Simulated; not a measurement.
# H_i (bond centre, by O) in Li2O (Fm-3m), charge +1

One charge state (+1) of a hydrogen interstitial in Li2O (Fm-3m), run in a cell of 81 host atoms with 1 H put in.

Main program and level: unnamed code; plane-wave PAW DFT, PBEsol; relaxation and single points of a defect supercell at fixed charge in a uniform background.

## Step 1: Starting point

The cell holds 82 atoms: 54 Li, 27 O and 1 H. Its edges and angles: a = 9.712 Å, b = 9.712 Å, c = 9.712 Å, α = 60.0°, β = 60.0°, γ = 60.0°. It derives from Li2O (space group Fm-3m). Nearest the centre at fractional (0.625, 0.292, 0.625): H82 at 0.00 Å, O72 at 0.99 Å, Li31 at 0.99 Å, Li68 at 1.90 Å, Li44 at 1.90 Å, Li62 at 1.90 Å, Li40 at 2.49 Å, Li58 at 2.49 Å. The cell carries charge +1.

Known beforehand: the electronic dielectric constant, 2.94, and the static one, 7.44, from a response run on this crystal (DFPT, PBEsol) at that run's own cell.

The cell's shortest repeat is 9.7 Å.

## Step 2: Relaxation, PBEsol

Each atom starts 0.05 Å or so off its site in a random direction: a symmetric start keeps its symmetry, and would miss off-centre moves and Jahn–Teller distortions. Forces are taken at one point at (¼, ¼, ¼). The cell holds 1 electron fewer than the neutral one, with a uniform background that keeps it neutral on the whole.

qp1.relax/input.yaml

```yaml
crystal:
  lattice:
    - [0.0, 6.86718926, 6.86718926]
    - [6.86718926, 0.0, 6.86718926]
    - [6.86718926, 6.86718926, 0.0]
  atoms:
    - { symbol: Li, position: [0.25, 0.25, 0.25] }
    - { symbol: Li, position: [0.08333333, 0.08333333, 0.08333333] }
    - { symbol: O, position: [0.0, 0.0, 0.0] }
    - { symbol: Li, position: [0.25, 0.25, 0.58333333] }
    - { symbol: Li, position: [0.08333333, 0.08333333, 0.41666667] }
    - { symbol: O, position: [0.0, 0.0, 0.33333333] }
    - { symbol: Li, position: [0.25, 0.25, 0.91666667] }
    - { symbol: Li, position: [0.08333333, 0.08333333, 0.75] }
    - { symbol: O, position: [0.0, 0.0, 0.66666667] }
    - { symbol: Li, position: [0.25, 0.58333333, 0.25] }
    - { symbol: Li, position: [0.08333333, 0.41666667, 0.08333333] }
    - { symbol: O, position: [0.0, 0.33333333, 0.0] }
    - { symbol: Li, position: [0.25, 0.58333333, 0.58333333] }
    - { symbol: Li, position: [0.08333333, 0.41666667, 0.41666667] }
    - { symbol: O, position: [0.0, 0.33333333, 0.33333333] }
    - { symbol: Li, position: [0.25, 0.58333333, 0.91666667] }
    - { symbol: Li, position: [0.08333333, 0.41666667, 0.75] }
    - { symbol: O, position: [0.0, 0.33333333, 0.66666667] }
    - { symbol: Li, position: [0.25, 0.91666667, 0.25] }
    - { symbol: Li, position: [0.08333333, 0.75, 0.08333333] }
    - { symbol: O, position: [0.0, 0.66666667, 0.0] }
    - { symbol: Li, position: [0.25, 0.91666667, 0.58333333] }
    - { symbol: Li, position: [0.08333333, 0.75, 0.41666667] }
    - { symbol: O, position: [0.0, 0.66666667, 0.33333333] }
    - { symbol: Li, position: [0.25, 0.91666667, 0.91666667] }
    - { symbol: Li, position: [0.08333333, 0.75, 0.75] }
    - { symbol: O, position: [0.0, 0.66666667, 0.66666667] }
    - { symbol: Li, position: [0.58333333, 0.25, 0.25] }
    - { symbol: Li, position: [0.41666667, 0.08333333, 0.08333333] }
    - { symbol: O, position: [0.33333333, 0.0, 0.0] }
    - { symbol: Li, position: [0.58333333, 0.25, 0.58333333] }
    - { symbol: Li, position: [0.41666667, 0.08333333, 0.41666667] }
    - { symbol: O, position: [0.33333333, 0.0, 0.33333333] }
    - { symbol: Li, position: [0.58333333, 0.25, 0.91666667] }
    - { symbol: Li, position: [0.41666667, 0.08333333, 0.75] }
    - { symbol: O, position: [0.33333333, 0.0, 0.66666667] }
    - { symbol: Li, position: [0.58333333, 0.58333333, 0.25] }
    - { symbol: Li, position: [0.41666667, 0.41666667, 0.08333333] }
    - { symbol: O, position: [0.33333333, 0.33333333, 0.0] }
    - { symbol: Li, position: [0.58333333, 0.58333333, 0.58333333] }
    - { symbol: Li, position: [0.41666667, 0.41666667, 0.41666667] }
    - { symbol: O, position: [0.33333333, 0.33333333, 0.33333333] }
    - { symbol: Li, position: [0.58333333, 0.58333333, 0.91666667] }
    - { symbol: Li, position: [0.41666667, 0.41666667, 0.75] }
    - { symbol: O, position: [0.33333333, 0.33333333, 0.66666667] }
    - { symbol: Li, position: [0.58333333, 0.91666667, 0.25] }
    - { symbol: Li, position: [0.41666667, 0.75, 0.08333333] }
    - { symbol: O, position: [0.33333333, 0.66666667, 0.0] }
    - { symbol: Li, position: [0.58333333, 0.91666667, 0.58333333] }
    - { symbol: Li, position: [0.41666667, 0.75, 0.41666667] }
    - { symbol: O, position: [0.33333333, 0.66666667, 0.33333333] }
    - { symbol: Li, position: [0.58333333, 0.91666667, 0.91666667] }
    - { symbol: Li, position: [0.41666667, 0.75, 0.75] }
    - { symbol: O, position: [0.33333333, 0.66666667, 0.66666667] }
    - { symbol: Li, position: [0.91666667, 0.25, 0.25] }
    - { symbol: Li, position: [0.75, 0.08333333, 0.08333333] }
    - { symbol: O, position: [0.66666667, 0.0, 0.0] }
    - { symbol: Li, position: [0.91666667, 0.25, 0.58333333] }
    - { symbol: Li, position: [0.75, 0.08333333, 0.41666667] }
    - { symbol: O, position: [0.66666667, 0.0, 0.33333333] }
    - { symbol: Li, position: [0.91666667, 0.25, 0.91666667] }
    - { symbol: Li, position: [0.75, 0.08333333, 0.75] }
    - { symbol: O, position: [0.66666667, 0.0, 0.66666667] }
    - { symbol: Li, position: [0.91666667, 0.58333333, 0.25] }
    - { symbol: Li, position: [0.75, 0.41666667, 0.08333333] }
    - { symbol: O, position: [0.66666667, 0.33333333, 0.0] }
    - { symbol: Li, position: [0.91666667, 0.58333333, 0.58333333] }
    - { symbol: Li, position: [0.75, 0.41666667, 0.41666667] }
    - { symbol: O, position: [0.66666667, 0.33333333, 0.33333333] }
    - { symbol: Li, position: [0.91666667, 0.58333333, 0.91666667] }
    - { symbol: Li, position: [0.75, 0.41666667, 0.75] }
    - { symbol: O, position: [0.66666667, 0.33333333, 0.66666667] }
    - { symbol: Li, position: [0.91666667, 0.91666667, 0.25] }
    - { symbol: Li, position: [0.75, 0.75, 0.08333333] }
    - { symbol: O, position: [0.66666667, 0.66666667, 0.0] }
    - { symbol: Li, position: [0.91666667, 0.91666667, 0.58333333] }
    - { symbol: Li, position: [0.75, 0.75, 0.41666667] }
    - { symbol: O, position: [0.66666667, 0.66666667, 0.33333333] }
    - { symbol: Li, position: [0.91666667, 0.91666667, 0.91666667] }
    - { symbol: Li, position: [0.75, 0.75, 0.75] }
    - { symbol: O, position: [0.66666667, 0.66666667, 0.66666667] }
    - { symbol: H, position: [0.625, 0.291667, 0.625] }
  host:
    repeats: [3, 3, 3]
    atoms:
      - { symbol: Li, position: [0.75, 0.75, 0.75] }
      - { symbol: Li, position: [0.25, 0.25, 0.25] }
      - { symbol: O, position: [0.0, 0.0, 0.0] }
total_charge: 1
basis:
  ecutwfc: 420
  xc_grid: 2
hamiltonian:
  xc: pbesol
  pseudopotentials: { kind: paw, paw: { folder: soft_1 }, xc_functional: pbe }
kpoints:
  mp_grid: { grid: [1, 1, 1], shift: [0.25, 0.25, 0.25] }
scf:
  occupations: { method: fixed }
  max_iter: 80
output:
  forces: true
  charged_corrections:
    epsilon: 2.94
    static_epsilon: 7.44
    defect_position: [0.625, 0.291667, 0.625]
relax:
  f_tol: 0.02
  max_steps: 80
  random_displacement: { amplitude: 0.05, seed: 872 }
checkpoint:
  write: "../qp1.relax.run"
  compress: false
  write_wavefunctions: true
  write_every: 100000
```

Launch:

```
> dft run input.yaml --threads 4 --pin off --max-ram 7536MiB --backend cpu --events-out ev --progress --plain --runs-dir out
```

Numbers of over 12 decimals in the logs are rounded to 6 here.

The program printed:

```text
[... repeated set-up lines and file paths are left out, and long positions are rounded to six places ...]
Engine: dft, x86_64-unknown-linux-gnu
Pseudopotentials: kind: paw
Pseudopotential: Li, paw, valence charge 3, recommended cutoff 420 eV (normal), soft_1/Li.paw
Pseudopotential: O, paw, valence charge 6, recommended cutoff 420 eV (normal), soft_1/O.paw
Pseudopotential: H, paw, valence charge 1, recommended cutoff 420 eV (normal), soft_1/H.paw
Functional definition: PBEsol
  exchange = pbesol_x
  correlation = pbesol_c
Crystal: 82 atoms, lattice volume = 647.690 Å³
Basis set: ecut = 420 eV, 12627 PW (Γ), exchange–correlation on 144×144×144 points (8 copies of the dense FFT grid, shifted against one another)
Bands: 244, of which v1, the nominal top of the filled ones, is band 162 counted from 1 (161 counted from 0)
Symmetry: 1 space group operations
k-points: 1
Non-local potential: Li, projectors of the file, l = 0: 3, l = 1: 2, l = 2: 1
Non-local potential: O, projectors of the file, l = 0: 2, l = 1: 2, l = 2: 1
Non-local potential: H, projectors of the file, l = 0: 2, l = 1: 1
PAW form: soft (Blöchl's): semilocal exchange-correlation on the pseudo side does not see the compensation charge
PAW frozen core: O, regenerated for the run's functional, and the local potential with it (the file was generated under x = pbe(κ = 0.804, μ = 0.219515), c = pbe(β = 0.066725))
PAW one-centre angular grid: Li, 110 points (default); XC on 64 Gauss nodes
PAW one-centre angular grid: O, 110 points (default); XC on 64 Gauss nodes
PAW one-centre angular grid: H, 110 points (default); XC on 64 Gauss nodes
Initial density: superposition of atomic densities (chi_scale 0.1, normalization cell, long waves kept (reshape's long-wave potential 0.07 eV rms))
Initial wavefunctions: pseudopotential atomic-orbital guess
Functional: x = pbesol(κ = 0.804, μ = 0.123457), c = pbesol(β = 0.046)
SCF iter   1: F=—  HF=-26201.683799 eV  |F-HF|=—  |Δ(HF+E_count)|=         —  Δρ=5.25e-2  dr2=1.41e1  ethr=3.10e-3  ⟨swp⟩=4.0  Hψ=720  notcnv=0  defer=75
preconditioner: auto → Resta (q_TF=auto, 2.431 Å⁻¹)  ε∞=2.9  [insulator: Δε(μ)=5.365 eV  Ē_g=15.668 eV  n_scr=168 (ndim 8)  ℏωp=21.4 eV  f_vac=0.000  ε∞_Penn≈2.9]
SCF iter   2: F=—  HF=-26201.455191 eV  |F-HF|=—  |Δ(HF+E_count)|=   2.29e-1  Δρ=3.08e-2  dr2=4.82e0  ethr=3.10e-3  ⟨swp⟩=2.0  Hψ=338  notcnv=0  defer=77
SCF iter   3: F=—  HF=-26202.269334 eV  |F-HF|=—  |Δ(HF+E_count)|=   8.14e-1  Δρ=1.53e-2  dr2=1.21e0  ethr=1.49e-3  ⟨swp⟩=2.0  Hψ=365  notcnv=0  defer=77
SCF iter   4: F=—  HF=-26202.004553 eV  |F-HF|=—  |Δ(HF+E_count)|=   2.65e-1  Δρ=2.34e-3  dr2=2.76e-2  ethr=3.72e-4  ⟨swp⟩=4.0  Hψ=363  notcnv=0  defer=79
SCF iter   5: F=—  HF=-26202.032146 eV  |F-HF|=—  |Δ(HF+E_count)|=   2.76e-2  Δρ=1.55e-3  dr2=1.17e-2  ethr=8.52e-6  ⟨swp⟩=2.0  Hψ=360  notcnv=0  defer=80
SCF iter   6: F=—  HF=-26202.029753 eV  |F-HF|=—  |Δ(HF+E_count)|=   2.39e-3  Δρ=2.72e-4  dr2=2.89e-4  ethr=3.62e-6  ⟨swp⟩=2.0  Hψ=279  notcnv=0  defer=80
SCF iter   7: F=—  HF=-26202.030447 eV  |F-HF|=—  |Δ(HF+E_count)|=   6.94e-4  Δρ=1.20e-4  dr2=7.65e-5  ethr=8.93e-8  ⟨swp⟩=2.0  Hψ=277  notcnv=0  defer=78
SCF iter   8: F=—  HF=-26202.030461 eV  |F-HF|=—  |Δ(HF+E_count)|=   1.46e-5  Δρ=5.75e-5  dr2=1.34e-5  ethr=2.36e-8  ⟨swp⟩=2.0  Hψ=277  notcnv=0  defer=78
SCF iter   9: F=-26202.030465 eV  HF=-26202.030465 eV  |F-HF|=2.75e-7  |Δ(HF+E_count)|=   3.26e-6  Δρ=1.54e-5  dr2=9.41e-7  ethr=3.09e-9  ⟨swp⟩=3.0  Hψ=516  notcnv=0
SCF 1 converged in 9 iterations: F = -26202.030465 eV  dr2 = 9.41e-7
  greatest PAW one-centre occupation: 1.000 electrons in one spin orbital (limit 2), on the Li atom at site 60 (counted from 0), in its partial waves of l = 0
relax step   1: F+E_penalty+E_count = -26202.03046497 eV  Δ(F+E_penalty+E_count) = +0.000e0 eV  max|allowed force component| = 7.790e0 eV/Å  Δτ_max = 0.0000 Å  (9 SCF iters, dr2 threshold 1.00e-5 eV, accepted)
[... the SCF cycles and remarks between the steps are left out from here to the last step ...]
relax step   2: F+E_penalty+E_count = -26204.26282901 eV  Δ(F+E_penalty+E_count) = -2.232e0 eV  max|allowed force component| = 4.648e0 eV/Å  Δτ_max = 0.1231 Å  (6 SCF iters, dr2 threshold 1.00e-4 eV, accepted)
relax step   3: F+E_penalty+E_count = -26205.67066444 eV  Δ(F+E_penalty+E_count) = -1.408e0 eV  max|allowed force component| = 2.280e0 eV/Å  Δτ_max = 0.2000 Å  (6 SCF iters, dr2 threshold 1.00e-4 eV, accepted)
relax step   4: F+E_penalty+E_count = -26205.99786418 eV  Δ(F+E_penalty+E_count) = -3.272e-1 eV  max|allowed force component| = 2.452e0 eV/Å  Δτ_max = 0.1611 Å  (5 SCF iters, dr2 threshold 1.00e-4 eV, accepted)
relax step   5: F+E_penalty+E_count = -26206.32002492 eV  Δ(F+E_penalty+E_count) = -3.222e-1 eV  max|allowed force component| = 5.334e-1 eV/Å  Δτ_max = 0.1950 Å  (6 SCF iters, dr2 threshold 1.00e-4 eV, accepted)
relax step   6: F+E_penalty+E_count = -26206.37847568 eV  Δ(F+E_penalty+E_count) = -5.845e-2 eV  max|allowed force component| = 1.015e-1 eV/Å  Δτ_max = 0.2000 Å  (6 SCF iters, dr2 threshold 1.78e-5 eV, accepted)
relax step   7: F+E_penalty+E_count = -26206.39585422 eV  Δ(F+E_penalty+E_count) = -1.738e-2 eV  max|allowed force component| = 7.912e-2 eV/Å  Δτ_max = 0.2000 Å  (7 SCF iters, dr2 threshold 6.43e-7 eV, accepted)
relax step   8: F+E_penalty+E_count = -26206.41503312 eV  Δ(F+E_penalty+E_count) = -1.918e-2 eV  max|allowed force component| = 5.914e-2 eV/Å  Δτ_max = 0.2000 Å  (9 SCF iters, accepted)
relax step   9: F+E_penalty+E_count = -26206.41626770 eV  Δ(F+E_penalty+E_count) = -1.235e-3 eV  max|allowed force component| = 7.779e-3 eV/Å  Δτ_max = 0.0499 Å  (5 SCF iters, dr2 threshold 1.95e-6 eV, accepted)
iter 1 solved again at ethr=4.46e-10 eV; its pass at ethr=3.10e-3 eV (dr2=1.45e-6 eV) is discarded
SCF iter   1: F=—  HF=-26206.416561 eV  |F-HF|=—  |Δ(HF+E_count)|=         —  Δρ=1.72e-5  dr2=1.45e-6  ethr=4.46e-10  ⟨swp⟩=1.0  Hψ=558  notcnv=0  defer=78
SCF iter   2: F=—  HF=-26206.416268 eV  |F-HF|=—  |Δ(HF+E_count)|=   2.93e-4  Δρ=6.10e-6  dr2=2.17e-7  ethr=4.46e-10  ⟨swp⟩=3.0  Hψ=329  notcnv=0  defer=78
SCF iter   3: F=-26206.416268 eV  HF=-26206.416268 eV  |F-HF|=1.54e-8  |Δ(HF+E_count)|=   2.74e-9  Δρ=2.96e-6  dr2=6.35e-8  ethr=3.09e-11  ⟨swp⟩=4.0  Hψ=586  notcnv=0
SCF 10 converged in 3 iterations: F = -26206.416268 eV  dr2 = 6.35e-8
relax step  10: F+E_penalty+E_count = -26206.41626843 eV  Δ(F+E_penalty+E_count) = -7.302e-7 eV  max|allowed force component| = 7.441e-3 eV/Å  Δτ_max = 0.0000 Å  (3 SCF iters, accepted)
NSCF: frozen V_eff on 1 k-points
the band table was solved once a step of the walk had ended and its energy, with any forces and stress, was formed, with the checks that follow a solve (1188 applications of the Hamiltonian). They found nothing against the state; [...]
SCF converged after 3 iterations
Free energy (F): -26206.416268 eV
Harris-Foulkes:  -26206.416268 eV  (|F-HF|=1.54e-8)
Internal energy: -26206.416268 eV  (E = F + TS)
E sigma→0 (E₀):  -26206.416268 eV
Fermi energy:    2.967721 eV
--- Per-component energies (eV) ---
  E_band       = -4611.370871
  E_kinetic    = 5535.693789
  E_local      = -15520.983118  (includes V_loc(G=0)·N_el)
  E_nonlocal   = 388.663939
  E_hartree    = 5099.622299
  E_xc         = -2445.106508
  E_vxc        = -3147.903044  (∫ρ·V_xc dr)
  E_paw        = -5465.027785  (= ΣΔE_a)
  E_vpaw       = -2066.122806  (= ΣTr[D̂ρ^β])
  E_aug_tail   = 0.036035  (compensation charges beyond the density's cutoff)
  E_ewald      = -13800.267694
  E_core_change = 0.952774  (= ΣΔE_core)
  E_smearing   = -0.000000  (= −TS)
  E_closure    = 0.000000  (closes the sum)
  E_deformation_potential = 17.803399  (in the stress; not in F)
  Σ components = -26206.416268   (vs F -26206.416268, Δ=0.00e0)
--- Forces (eV/Å), atoms counted from 1 ---
  atom   1  Li     0.00126528    -0.00022899    -0.00375358
  atom   2  Li     0.00138099    -0.00155146     0.00235456
  [... 28 atoms left out ...]
  atom  31  Li     0.00056573     0.00126784    -0.00265896
  [... 2 atoms left out ...]
  atom  34  Li     0.00092871    -0.00084321    -0.00500863
  [... 5 atoms left out ...]
  atom  40  Li     0.00101375    -0.00201664    -0.00423829
  [... 3 atoms left out ...]
  atom  44  Li    -0.00046602     0.00049212     0.00470742
  [... 13 atoms left out ...]
  atom  58  Li     0.00112485     0.00317325    -0.00092656
  [... 3 atoms left out ...]
  atom  62  Li     0.00007651     0.00568148     0.00199531
  [... 5 atoms left out ...]
  atom  68  Li    -0.00070808    -0.00160164     0.00563541
  atom  69  O     -0.00025741    -0.00039938     0.00001199
  [... 2 atoms left out ...]
  atom  72  O      0.00278731     0.00260478     0.00171880
  [... 9 atoms left out ...]
  atom  82  H     -0.00744063    -0.00002504    -0.00126122
  max |Σ_I F_I| component: 4.67e-5 eV/Å
--- Charged-cell corrections in eV (Makov–Payne, q = +1.000 e, ε = 7.440) ---
  F (periodic)     = -26206.416268  (uncorrected; the corrections below are reported, never added to it)
  E_corr1          = +0.323047  (monopole, q²α_M/2εL)
  F Makov-Payne    = -26206.093221  (F + E_corr1; no measured alignment; for a localised charge, not one spread in a band: unchecked)
  no potential alignment in this run, which stands beside a crystal: run the host's input off dft write-host-input, and read the two finished runs by dft place-levels (neither reads a slab, a wire or a sheet, whose cell leaves a vacuum)
--- Band table (eV) ---
  k-point 0: bands = ["-39.3978", "-39.3698", "-39.3684", "-39.3426", [... 236 left out ...] "16.1986", "16.2279", "16.2356", "16.2872"]
--- Relaxed structure (10 steps of the walk, 10 accepted, 0 SCFs on fresh bases) ---
  F+E_penalty+E_count = -26206.41626843 eV   max|allowed force component| = 7.441e-3 eV/Å
  atoms:
    - { symbol: Li, position: [0.248763, 0.251164, 0.250150] }
    - { symbol: Li, position: [0.082460, 0.082778, 0.084134] }
    [... 28 atoms left out ...]
    - { symbol: Li, position: [0.563175, 0.244301, 0.576636] }
    [... 2 atoms left out ...]
    - { symbol: Li, position: [0.579999, 0.244501, 0.926631] }
    [... 5 atoms left out ...]
    - { symbol: Li, position: [0.579999, 0.594273, 0.576871] }
    [... 3 atoms left out ...]
    - { symbol: Li, position: [0.405500, 0.419304, 0.751836] }
    [... 13 atoms left out ...]
    - { symbol: Li, position: [0.942998, 0.245455, 0.577777] }
    [... 3 atoms left out ...]
    - { symbol: Li, position: [0.754649, 0.054925, 0.767807] }
    [... 5 atoms left out ...]
    - { symbol: Li, position: [0.754663, 0.435351, 0.387449] }
    - { symbol: O, position: [0.664233, 0.335124, 0.336279] }
    [... 2 atoms left out ...]
    - { symbol: O, position: [0.666673, 0.333239, 0.665607] }
    [... 9 atoms left out ...]
    - { symbol: H, position: [0.734809, 0.261781, 0.594265] }
```

Run time: 28 s. Hardware: 4 threads of Intel Xeon 6975P-C (Granite Rapids), shared host; peak memory 1.3 GiB; 100 s of CPU time.

Relaxation path:

```csv
step,energy less that of the first step (eV),largest force component (eV/Å)
1,0.0000,7.7902
2,-2.2324,4.6484
3,-3.6402,2.2803
4,-3.9674,2.4516
5,-4.2896,0.5334
6,-4.3480,0.1015
7,-4.3654,0.0791
8,-4.3846,0.0591
9,-4.3858,0.0078
10,-4.3858,0.0074
```

The atoms that moved most (Å, from the sites as typed, ahead of the random displacement, the mean shift of all atoms taken out):

```csv
atom,dx,dy,dz,length
H82,-0.418,0.546,0.546,0.878
Li31,-0.087,-0.181,-0.181,0.270
Li62,-0.075,0.157,-0.166,0.241
Li68,-0.074,-0.166,0.157,0.240
Li58,-0.071,0.146,0.147,0.219
Li44,0.029,-0.061,-0.062,0.091
Li40,0.029,-0.064,0.049,0.086
Li34,0.029,0.049,-0.064,0.085
```

The largest force component ends at 0.0074 eV/Å, within the tolerance of 0.02 eV/Å. The energy fell by 4.39 eV, counted from the randomly displaced start.

Neighbours of H82 at the end:

```csv
atom,distance (Å)
O72,0.981
Li31,1.853
Li68,1.861
Li62,1.862
Li58,1.876
O63,2.588
O69,2.588
O9,2.625
O15,2.625
```

(Continued in part 2 of 2.)

[Logs are printed without paths, hosts, clocks, repeated set-up lines and the standing remarks that a program may print on its own settings, such as how far it seeks lower states.]

[Hosts, paths, dates, database ids (printed as entryN), source tags and the programs' standing remarks are cut or masked in the printed files.]

[A defect's name tells the site on which it was built; relaxed atoms can leave that site.]

[For some hosts the program warned that the k-mesh of the response run may be too coarse for force constants and the static dielectric constant; such warnings are not shown here.]
